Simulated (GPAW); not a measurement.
# Mg2Ge (Fm-3m): G0W0 with GPAW, start to end

Wanted: ground state, empty states, screening and self-energy for Mg2Ge (Fm-3m).

Calculated with GPAW 26.7.0; LDA and many-body steps on it, plane waves.

The database entry behind the starting cell differs from later determinations by our own check (0.1 to 0.3 % short, probably kX units), so it need not match the best structure at ambient conditions.

### Step 1. Starting point

Symmetry: Fm-3m, No. 225, cubic system. Conventional cell: a = 6.378 Å, b = 6.378 Å, c = 6.378 Å, α = 90.00°, β = 90.00°, γ = 90.00°. Mg has 4 Ge at 2.76 Å nearest. Ge has 8 Mg at 2.76 Å nearest. Farther neighbours are not listed.

The cell and positions come from the Crystallography Open Database and are kept as given unless a step says otherwise.

### Step 2. Ground state

This step: GPAW 26.7.0; DFT, LDA, plane waves, PAW.

The ground-state density comes first.

Contents of run.py:

```python
import json
import numpy as np
from gpaw.mpi import world
from ase import Atoms
from gpaw import GPAW, PW, FermiDirac

atoms = Atoms(['Mg', 'Mg', 'Ge'],
    cell=[[0.0000000000, 3.1890000000, 3.1890000000],
      [3.1890000000, 0.0000000000, 3.1890000000],
      [3.1890000000, 3.1890000000, 0.0000000000]],
    scaled_positions=[[0.2500000000, 0.2500000000, 0.2500000000],
      [0.7500000000, 0.7500000000, 0.7500000000],
      [0.0000000000, 0.0000000000, 0.0000000000]],
    pbc=(True, True, True))
calc = GPAW(mode=PW(450),
    xc='LDA',
    kpts={'size': (6, 6, 6), 'gamma': True},
    occupations=FermiDirac(0.001),
    nbands=-7,
    convergence={'density': 1e-6, 'bands': -3},
    maxiter=100,
    txt='gs.txt')
atoms.calc = calc
res = {'energy': atoms.get_potential_energy()}
kpts = calc.get_ibz_k_points()
res['kpts'] = kpts
res['eigenvalues'] = [calc.get_eigenvalues(kpt=k) for k in range(len(kpts))]
res['n_electrons'] = calc.get_number_of_electrons()
calc.write('gs.gpw')

if world.rank == 0:
    with open('result.json', 'w') as f:
        json.dump(res, f, default=lambda x: x.tolist())
```

Run with:

```sh
> mpirun -n 4 gpaw python run.py
```

Numbers of over 12 decimals in the logs are rounded to 6 here.

Log:

```text
__  _  _
 | _ |_)|_||  |
 |__||  | ||/\| - 26.7.0

Input parameters:
  mode=PW(ecut=450.000000),
  convergence={'density': 1e-06, 'bands': -3},
  kpts=MonkhorstPack(size=(6, 6, 6), gamma=True),
  maxiter=100,
  nbands=-7,
  occupations=Occupations(name='fermi-dirac', width=0.001, fixmagmom=False),
  xc=XC(name='LDA')
  [... matrices ...]
Diagonalizing LCAO Hamiltonian
Converting LCAO to pw mode

                      Mg

            Mg

       Ge

Atoms  # Å, Bohr magnetons
|   | symbol |        x |        y |        z |    initial magnetic moments |
| 0 |     Mg | 1.594500 | 1.594500 | 1.594500 | ( 0.0000,  0.0000,  0.0000) |
| 1 |     Mg | 4.783500 | 4.783500 | 4.783500 | ( 0.0000,  0.0000,  0.0000) |
| 2 |     Ge | 0.000000 | 0.000000 | 0.000000 | ( 0.0000,  0.0000,  0.0000) |

Unit cell  # Å
| periodic |        x |        y |        z |  lengths |    angles |
|      yes | 0.000000 | 3.189000 | 3.189000 | 4.509927 | 60.000000 |
|      yes | 3.189000 | 0.000000 | 3.189000 | 4.509927 | 60.000000 |
|      yes | 3.189000 | 3.189000 | 0.000000 | 4.509927 | 60.000000 |

Number of symmetries: 48
Symmetry operations  # r_c * U_cc + t_c -> r_c
|    | kind |            matrix            |
|  0 |  σ   |  1, 0, 0,  1, 0,-1,  1,-1, 0 |
|  1 |  C2  |  1, 0, 0,  1,-1, 0,  1, 0,-1 |
|  2 |  E   |  1, 0, 0,  0, 1, 0,  0, 0, 1 |
|  3 |  σ   |  1, 0, 0,  0, 0, 1,  0, 1, 0 |
|  4 |  C4  |  1, 0,-1,  1, 0, 0,  1,-1, 0 |
|  5 |  S6  |  1, 0,-1,  1,-1, 0,  1, 0, 0 |
|  6 |  σ   |  1, 0,-1,  0, 1,-1,  0, 0,-1 |
|  7 |  C3  |  1, 0,-1,  0, 0,-1,  0, 1,-1 |
|  8 |  S6  |  1,-1, 0,  1, 0, 0,  1, 0,-1 |
|  9 |  C4  |  1,-1, 0,  1, 0,-1,  1, 0, 0 |
| 10 |  C3  |  1,-1, 0,  0,-1, 1,  0,-1, 0 |
| 11 |  σ   |  1,-1, 0,  0,-1, 0,  0,-1, 1 |
| 12 |  σ   |  0, 1, 0,  1, 0, 0,  0, 0, 1 |
| 13 |  C4  |  0, 1, 0,  0, 1,-1, -1, 1, 0 |
| 14 |  C3  |  0, 1, 0,  0, 0, 1,  1, 0, 0 |
| 15 |  S6  |  0, 1, 0, -1, 1, 0,  0, 1,-1 |
| 16 |  C2  |  0, 1,-1,  1, 0,-1,  0, 0,-1 |
| 17 |  σ   |  0, 1,-1,  0, 1, 0, -1, 1, 0 |
| 18 |  S4  |  0, 1,-1,  0, 0,-1,  1, 0,-1 |
| 19 |  C4  |  0, 1,-1, -1, 1, 0,  0, 1, 0 |
| 20 |  C3  |  0, 0, 1,  1, 0, 0,  0, 1, 0 |
| 21 |  σ   |  0, 0, 1,  0, 1, 0,  1, 0, 0 |
| 22 |  S6  |  0, 0, 1,  0,-1, 1, -1, 0, 1 |
| 23 |  C4  |  0, 0, 1, -1, 0, 1,  0,-1, 1 |
| 24 |  S4  |  0, 0,-1,  1, 0,-1,  0, 1,-1 |
| 25 |  C3  |  0, 0,-1,  0, 1,-1,  1, 0,-1 |
| 26 |  C2  |  0, 0,-1,  0,-1, 0, -1, 0, 0 |
| 27 |  S6  |  0, 0,-1, -1, 0, 0,  0,-1, 0 |
| 28 |  S4  |  0,-1, 1,  1,-1, 0,  0,-1, 0 |
| 29 |  C4  |  0,-1, 1,  0, 0, 1, -1, 0, 1 |
| 30 |  C2  |  0,-1, 1,  0,-1, 0,  1,-1, 0 |
| 31 |  σ   |  0,-1, 1, -1, 0, 1,  0, 0, 1 |
| 32 |  C3  |  0,-1, 0,  1,-1, 0,  0,-1, 1 |
| 33 |  S6  |  0,-1, 0,  0, 0,-1, -1, 0, 0 |
| 34 |  S4  |  0,-1, 0,  0,-1, 1,  1,-1, 0 |
| 35 |  C2  |  0,-1, 0, -1, 0, 0,  0, 0,-1 |
| 36 |  C2  | -1, 1, 0,  0, 1, 0,  0, 1,-1 |
| 37 |  S6  | -1, 1, 0,  0, 1,-1,  0, 1, 0 |
| 38 |  S4  | -1, 1, 0, -1, 0, 1, -1, 0, 0 |
| 39 |  C3  | -1, 1, 0, -1, 0, 0, -1, 0, 1 |
| 40 |  S6  | -1, 0, 1,  0, 0, 1,  0,-1, 1 |
| 41 |  C2  | -1, 0, 1,  0,-1, 1,  0, 0, 1 |
| 42 |  C3  | -1, 0, 1, -1, 1, 0, -1, 0, 0 |
| 43 |  S4  | -1, 0, 1, -1, 0, 0, -1, 1, 0 |
| 44 |  C2  | -1, 0, 0,  0, 0,-1,  0,-1, 0 |
| 45 |  i   | -1, 0, 0,  0,-1, 0,  0, 0,-1 |
| 46 |  σ   | -1, 0, 0, -1, 1, 0, -1, 0, 1 |
| 47 |  C2  | -1, 0, 0, -1, 0, 1, -1, 1, 0 |

BZ-sampling:
  Number of BZ points: 216
  Number of IBZ points: 16

  Monkhorst-Pack size: [6, 6, 6]
  Monkhorst-Pack shift: [0.083333, 0.083333, 0.083333]

K-points  # in reciprocal-cell coordinates
|     |                                coordinates |     weight |
|   0 | (  0.00000000,   0.00000000,   0.00000000) | 0.00462963 |
|   1 | (  0.16666667,   0.16666667,   0.00000000) | 0.02777778 |
|   2 | (  0.16666667,   0.16666667,   0.16666667) | 0.03703704 |
|   3 | (  0.33333333,   0.16666667,   0.16666667) | 0.05555556 |
|   4 | (  0.33333333,   0.33333333,  -0.33333333) | 0.05555556 |
|   5 | (  0.33333333,   0.33333333,   0.00000000) | 0.02777778 |
|   6 | (  0.33333333,   0.33333333,   0.16666667) | 0.11111111 |
|   7 | (  0.33333333,   0.33333333,   0.33333333) | 0.03703704 |
|   8 | (  0.50000000,   0.33333333,  -0.33333333) | 0.11111111 |
|   9 | (  0.50000000,   0.33333333,  -0.16666667) | 0.05555556 |
| ... |                                            |            |
|  15 | (  0.50000000,   0.50000000,   0.50000000) | 0.01851852 |

Plane wave coefficients: 1420
Cutoff: 450.000000 eV

Spin-components: 1 (collinear spins)
Bands:           19
Projectors:      15
Spin-degeneracy: 2
Datatype:        complex128

  Storage: CPU
  Wave functions: 6_863_104 bytes (1_715_776 per core)
  Projectors: 7_946_752 bytes (1_986_688 per core)
  [... matrices ...]
Parallelization:
  kpt:    4
  domain: 1
  band:   1

Density:
  Valence electrons: 24.0
  Components: 1
  Grid points: [24 24 24]
  Charge: 0.0  # |e|

Potential:
  Grid points: [24 24 24]

species:
  Mg:
    name:    Magnesium
    Z:       12.0
    valence: 10
    core:    2
    charge:  0.0  # [|e|]
    compensation charges:
      type: gauss
      rc: 0.33  # [Å]
      lmax: 2
    cutoffs:
      filter: 1.86  # [Å]
      core: 0.54  # [Å]
    projectors
    | kind |    occ | energy [eV] | rcut [Å] |
    |   2s |  2.000 |     -79.291 |    1.090 |
    |   3s |  2.000 |      -4.782 |    1.090 |
    |   2p |  6.000 |     -46.725 |    1.085 |
    |   3p |  0.000 |      -1.374 |    1.085 |
    |    d |        |       0.000 |    1.037 |

    Using partial waves for Mg as LCAO basis

  Ge:
    name:    Germanium
    Z:       32.0
    valence: 4
    core:    28
    charge:  0.0  # [|e|]
    compensation charges:
      type: gauss
      rc: 0.32  # [Å]
      lmax: 2
    cutoffs:
      filter: 1.77  # [Å]
      core: 3.42  # [Å]
    projectors
    | kind |    occ | energy [eV] | rcut [Å] |
    |   4s |  2.000 |     -11.940 |    1.005 |
    |   4p |  2.000 |      -4.047 |    1.005 |
    |    s |        |      15.272 |    1.005 |
    |    p |        |      23.164 |    1.005 |
    |    d |        |       0.000 |    1.005 |

    Using partial waves for Ge as LCAO basis

Reference energy: -67872.277748  # eV

eigensolver:
  PPCG
  Converge bands: -3
  niter=2

density mixing:
  MSR1-Mixer
  Pratt-step length: 0.05
  Maximum mixing coefficient: 0.75
  Old densities: 10
  SVD Regularization: 0.005
  Good broyden scale: 1.0
  Trust region scale: 1.0
  Backstep threshold: 4.0
  History deletion threshold: 6.0
  Fourier metric: weight=20.0, sigma=0.015

occupation numbers:
  Fermi-Dirac:
    width: 0.0010  # eV

poisson solver:
  ecut: 3600.000000  # eV

xc functional:
  name: None

Initialization done in: 1.328 s

convergence criteria:
- Maximum integral of absolute [dens]ity change: 1e-06 electrons / valence electron
- Maximum [total energy] change in last 3 cyles: 0.0005 eV / valence electron
- Maximum integral of absolute [eigenst]ate change: 4e-08 eV^2 / valence electron
maximum number of iterations: 100

SCF iterations
|iter     |     time |      energy | eigst |  dens |
|iter:   1|  |  -10.252673 | +0.38 |       |
|iter:   2|  |  -10.172051 | -1.65 | -1.15 |
|iter:   3|  |   -9.824240 | -1.54 | -1.19 |
|iter:   4|  |   -9.822366 | -3.33 | -1.85 |
|iter:   5|  |   -9.822180c| -4.06 | -2.31 |
|iter:   6|  |   -9.822182c| -6.07 | -3.60 |
|iter:   7|  |   -9.822182c| -7.20 | -4.03 |
|iter:   8|  |   -9.822182c| -7.51c| -4.98 |
|iter:   9|  |   -9.822182c| -8.55c| -6.08c|

Converged in 9 steps
SCF loop duration: 2.144 s (0.238 s/step)
Energy contributions relative to reference atoms: (reference = -67872.277748)
  [... matrices ...]
Energy contributions:
  Kinetic:          10.264184
  Coulomb:          -6.088058
  Zero:             -0.150004
  External:          0.000000
  Xc:              -13.848305
  Entropy:          -0.000000
  Spinorbit:         0.000000
  ----------------------------
  Free energy:      -9.822182
  Extrapolated:     -9.822182

dipole moment: (-20.921037, -20.921037, -20.921037)  # |e|*Ang

Fermi level: 4.416
Eigenvalues  # (at kpt = [0.000, 0.000, 0.000])
| band index |      eig [eV] | occ [0-2] |
|          0 |       -71.223 |     2.000 |
|        ... |               |           |
|          4 |       -38.671 |     2.000 |
|          5 |       -38.659 |     2.000 |
|          6 |       -38.659 |     2.000 |
|          7 |       -38.659 |     2.000 |
|          8 |        -5.451 |     2.000 |
|          9 |         4.334 |     2.000 |
|         10 |         4.334 |     2.000 |
|         11 |         4.334 |     2.000 |
|         12 |         5.261 |     0.000 |
|         13 |         7.115 |     0.000 |
|         14 |         7.115 |     0.000 |
|         15 |         7.115 |     0.000 |
|         16 |        10.294 |     0.000 |
|         17 |        11.360 |     0.000 |
|         18 |        11.360 |     0.000 |

Gap: 0.114 eV
Transition (v -> c):
  (s=0, k=0, n=11, [0.00, 0.00, 0.00]) -> (s=0, k=12, n=12, [0.50, 0.50, 0.00])
Direct/indirect transitions are different
Direct gap: 0.927 eV
Transition at: (s=0, k=0, n=11, [0.00, 0.00, 0.00])
# Writing to gs.gpw (mode='')
  [... matrices ...]
```

Elapsed: 5.2 s, on 4 MPI ranks of Arm Neoverse V1, shared host; peak memory 0.65 GiB; 21 s of CPU time.

Numbers from this step:

```
total energy               : -9.822 eV
gap                        : 0.1141 eV
k of the valence top       : 0, 0, 0
k of the conduction bottom : 0.5, 0.5, 0
least direct gap           : 0.9275 eV
```

The gap is indirect, with the least direct gap 0.81 eV higher.

### Step 3. Empty states on the mesh, 4×4×4 mesh, 115 bands

The sums over transitions need many empty states on a uniform mesh; this step solves for them.

Contents of run.py:

```python
import json
import numpy as np
from gpaw.mpi import world
from gpaw import GPAW

calc = GPAW('gs.gpw').fixed_density(kpts={'size': (4, 4, 4), 'gamma': True},
    parallel={'domain': 1, 'band': 1},
    txt='nscf.txt')
calc.diagonalize_full_hamiltonian(nbands=115)
calc.write('full.gpw', mode='all')
res = {}
kpts = calc.get_ibz_k_points()
res['kpts'] = kpts
res['eigenvalues'] = [calc.get_eigenvalues(kpt=k) for k in range(len(kpts))]
res['n_electrons'] = calc.get_number_of_electrons()

if world.rank == 0:
    with open('result.json', 'w') as f:
        json.dump(res, f, default=lambda x: x.tolist())
```

Run with:

```sh
> mpirun -n 4 gpaw python run.py
```

Log:

```text
Diagonalizing LCAO Hamiltonian
Converting LCAO to pw mode
convergence criteria:
- Maximum integral of absolute [eigenst]ate change: 4e-08 eV^2 / valence electron
maximum number of iterations: 100

SCF iterations
|iter     |     time |      energy | eigst |  dens |
|iter:   1|  |             | +0.42 |       |
|iter:   2|  |             | -1.84 |       |
|iter:   3|  |             | -3.34 |       |
|iter:   4|  |             | -5.00 |       |
|iter:   5|  |             | -6.32 |       |
|iter:   6|  |             | -7.69c|       |
SCF steps: 6
  __  _  _
 | _ |_)|_||  |
 |__||  | ||/\| - 26.7.0

Input parameters:
  mode=PW(ecut=450.000000),
  convergence={'density': 1e-06, 'bands': -3},
  gpts=array([24, 24, 24]),
  kpts=MonkhorstPack(size=(4, 4, 4), gamma=True),
  maxiter=100,
  nbands=19,
  occupations=Occupations(name='fermi-dirac', width=0.001, fixmagmom=False),
  parallel={'domain': 1, 'band': 1},
  xc=XC(name='LDA')
Matrix size: 1411x1411
# Writing to full.gpw (mode='all')
  [... matrices ...]

timing:  # [seconds]
  Total: 6.443  # ━━━━━━━━━━━━━━━━━━━━━━━━━━━━━━━━━━━━━━━━━━━━━━━━━━━━━━━━━━━
```

Elapsed: 10 s, on 4 MPI ranks; peak memory 1.2 GiB; 41 s of CPU time.

Numbers from this step:

| Item | Value |
| --- | --- |
| gap | 0.1141 eV |
| k of the valence top | 0, 0, 0 |
| k of the conduction bottom | 0.5, 0.5, 0 |
| least direct gap | 0.9275 eV |
| k points computed | 8 |
| lowest point of the top converged band, above the valence top | 66.4603 eV |

On this mesh the gap is 0.114 eV.

### Step 4. Screening and self-energy, 4×4×4 mesh, 105 bands, screening to 80 eV

Now the one-shot GW correction: screening in the RPA, then the self-energy of the levels asked for.

This step: G0W0 on LDA, plane waves, PAW.

Contents of run.py:

```python
import json
import numpy as np
from gpaw.mpi import world
from gpaw.response.g0w0 import G0W0

gw = G0W0('full.gpw',
    filename='gw',
    kpts=[0, 5],
    bands=(10, 14),
    ecut=80,
    nbands=105,
    integrate_gamma='WS',
    ppa=True)
gw.calculate()
res = {mode: {k: v for k, v in r.items() if k != 'sigma_eskwn'}
       for mode, r in gw.all_results.items()}

if world.rank == 0:
    with open('result.json', 'w') as f:
        json.dump(res, f, default=lambda x: x.tolist())
```

Run with:

```sh
> mpirun -n 4 gpaw python run.py
```

Log:

```text
Using integrator: PointIntegrator
FrequencyGridDescriptor(from 0.000+0.000j to 0.000+27.211j eV, 2 points)
Nonperiodic BCs:  [False False False]
Using integrator: PointIntegrator
FrequencyGridDescriptor(from 0.000+0.000j to 0.000+27.211j eV, 2 points)
Nonperiodic BCs:  [False False False]
  ___  _ _ _
 |   || | | |
 | | || | | |
 |__ ||_____|
 |___|

BZ k-points: Symmetries present (total): 48

  [... matrices ...]
64 k-points: 4 x 4 x 4 Monkhorst-Pack grid + [1/8,1/8,1/8]
8 k-points in the irreducible part of the Brillouin zone
       k-points in crystal coordinates                weights
   0:     0.00000000    0.00000000    0.00000000          1/64
   1:     0.25000000    0.25000000    0.00000000          6/64
   2:     0.25000000    0.25000000    0.25000000          8/64
   3:     0.50000000    0.25000000   -0.25000000          6/64
   4:     0.50000000    0.25000000    0.25000000         12/64
   5:     0.50000000    0.50000000    0.00000000          3/64
   6:     0.50000000    0.50000000    0.25000000         24/64
   7:     0.50000000    0.50000000    0.50000000          4/64

Distributing spins, k-points and bands (1 x 2 x 4) over 4 processes
Number of blocks: 1

Quasi particle states:
k-points (IBZ indices): [0, 5]
Band range: (10, 14)
  [... matrices ...]
Computational parameters:
Plane wave cut-off: 80 eV
Number of bands: 105
Coulomb cutoff: None
Broadening: 0.1 eV

fxc modes: GW
Kernel: RPA
Using Godby-Needs plasmon-pole approximation:
  Fitting energy: i*E0, E0 = 1.000 Hartree
Summing all q:

Calculating screened Coulomb potential
No Coulomb truncation
FrequencyGridDescriptor(from 0.000+0.000j to 0.000+27.211j eV, 2 points)
Removing empty qpoint cache files...

Calculating chi0 body with:
    Ground state adapter containing:
    Number of spins: 1
    Number of kpoints: 64
    Number of irreducible kpoints: 8
    Number of completely occupied states: 12
    Number of partially occupied states: 12
    Occupied states memory: 2.53125 M / cpu

    Linear response parametrization:
    q_c: [0.0, 0.0, 0.0]
    Number of frequency points: 2
    Planewave cutoff: 80.0
    Number of bands: 105
    Number of planewaves: 113
    Broadening (eta): 1e-06
    comm.size: 4
    kncomm.size: 4
    blockcomm.size: 1

    Memory estimate of potentially large arrays:
        chi0_wGG: 0.389679 M / cpu
Integrating chi0 body.

Symmetries of q_c:
    Direct symmetries (Uq -> q): 48
    Indirect symmetries (TUq -> q): 0
In total 48 allowed symmetries.

  [... matrices ...]
8 groups of equivalent kpoints. 87.5% reduction.

Integral kind: response function
Integrating chi0 head and wings.

Symmetries of q_c:
    Direct symmetries (Uq -> q): 48
    Indirect symmetries (TUq -> q): 0
In total 48 allowed symmetries.

  [... matrices ...]
8 groups of equivalent kpoints. 87.5% reduction.

Integral kind: response function wings

Calculating chi0 body with:
    Ground state adapter containing:
    Number of spins: 1
    Number of kpoints: 64
    Number of irreducible kpoints: 8
    Number of completely occupied states: 12
    Number of partially occupied states: 12
    Occupied states memory: 2.53125 M / cpu

    Linear response parametrization:
[... the further q-points ...]

Results:
f:      Occupation numbers
eps:     KS-eigenvalues [eV]
vxc:     KS vxc [eV]
exx:     Exact exchange [eV]
sigma:   Self-energies [eV]
dsigma:  Self-energy derivatives
Z:       Renormalization factors
qp:      QP-energies [eV]

k-point 0 (0): (0.000, 0.000, 0.000)                GW
band       f     eps     vxc     exx   sigma  dsigma       Z      qp
                                                                   GW
  10   1.000   4.334 -12.118 -13.069   0.778  -0.297   0.771   4.200
  11   1.000   4.334 -12.118 -13.069   0.778  -0.297   0.771   4.200
  12   0.000   5.261 -12.528  -8.254  -3.473  -0.284   0.779   5.886
  13   0.000   7.115 -10.413  -6.189  -3.953  -0.298   0.770   7.323

k-point 1 (5): (0.500, 0.500, 0.000)                GW
band       f     eps     vxc     exx   sigma  dsigma       Z      qp
                                                                   GW
  10   1.000   2.319 -11.236 -13.103   1.472  -0.325   0.755   2.021
  11   1.000   2.319 -11.236 -13.103   1.472  -0.325   0.755   2.021
  12   0.000   4.448  -8.559  -5.051  -3.408  -0.276   0.783   4.526
  13   0.000   4.790 -10.361  -6.619  -3.432  -0.288   0.776   5.031
```

It took 28 s on 4 MPI ranks; peak memory 1.1 GiB; 1.9 min of CPU time.

This step gave:

- G0W0 gap on the points computed: 0.3264 eV
- least direct G0W0 gap on the computed points: 1.686 eV
- Z at the valence top: 0.7712
- Z at the conduction bottom: 0.7835
- starting gap on the mesh: 0.1141 eV
- k of the valence top: 0, 0, 0
- k of the conduction bottom: 0.5, 0.5, 0

The gap on the mesh goes from 0.11 eV to 0.33 eV, a correction of +0.21 eV.

Limits: finite bands, cutoff and mesh; no spin-orbit coupling; coarse k mesh. v1 is the top filled band, c1 the lowest empty one. Levels before and after the correction, in eV, zero at the valence-band top of each column:

```tsv
	conduction bottom	valence top
Kohn-Sham	0.11	0.00
G0W0	0.33	0.00
```

```tsv
	level	energy (eV)
Kohn-Sham	Γ v2-v1	0.000
Kohn-Sham	Γ c1	0.927
Kohn-Sham	Γ c2	2.781
Kohn-Sham	(0.5 0.5 0) v2-v1	-2.015
Kohn-Sham	(0.5 0.5 0) c1	0.114
Kohn-Sham	(0.5 0.5 0) c2	0.456
G0W0	Γ v2-v1	0.000
G0W0	Γ c1	1.686
G0W0	Γ c2	3.123
G0W0	(0.5 0.5 0) v2-v1	-2.179
G0W0	(0.5 0.5 0) c1	0.326
G0W0	(0.5 0.5 0) c2	0.831
```

### Step 5. Where the time went

Times are wall times on 4 MPI ranks of Arm Neoverse V1, shared host, good to a factor of about two.

```tsv
step	time	share	memory (GiB)
ground state	5.2 s	12 %	0.65
empty states on the mesh	10 s	24 %	1.2
screening and self-energy	28 s	64 %	1.1
```

### Step 6. Summary of results

```
LDA gap              : 0.11 eV, indirect
G0W0 gap on the mesh : 0.33 eV
GW settings          : 4×4×4 mesh, 105 bands, screening to 80 eV, Godby-Needs plasmon pole
known limits         : not at the basis limit; no spin-orbit coupling; coarse k mesh
```

In words: G0W0 moves the gap on the mesh from 0.11 eV to 0.33 eV (+0.21 eV), with Z of 0.77 and 0.78 at the edges. Only 2 of the mesh's irreducible points were corrected, so a valley elsewhere could overtake. The dearest step here is «screening and self-energy». Bands and cutoff are finite, so the gap is not at the basis limit. The miss can reach some tenths of an eV and take either sign; the mesh is an error of its own. These stock PAW sets were not made for GW; the filled d or f shell of Ge lies in the frozen core, which bears on start and correction. In the G0W0 run levels were corrected at 2 k points alone, so a gap called «on the mesh» is the least over those, and an edge elsewhere would be missed. The 4×4×4 mesh is coarse for this cell, which bears on the long-range parts of exchange and screening. The many-body steps are scalar-relativistic: spin-orbit coupling is not in them.

[Paths, hosts, dates, memory and timing lines, banners, echoed tables and standing remarks are left out of the program output.]

[Logs are printed without paths, hosts, clocks, repeated set-up lines and the standing remarks that a program may print on its own settings, such as how far it seeks lower states.]

[Runs of the session that timed out or met a known fault of the program may be left out.]

[Hosts, paths, dates, database ids (printed as entryN), source tags and the programs' standing remarks are cut or masked in the printed files.]
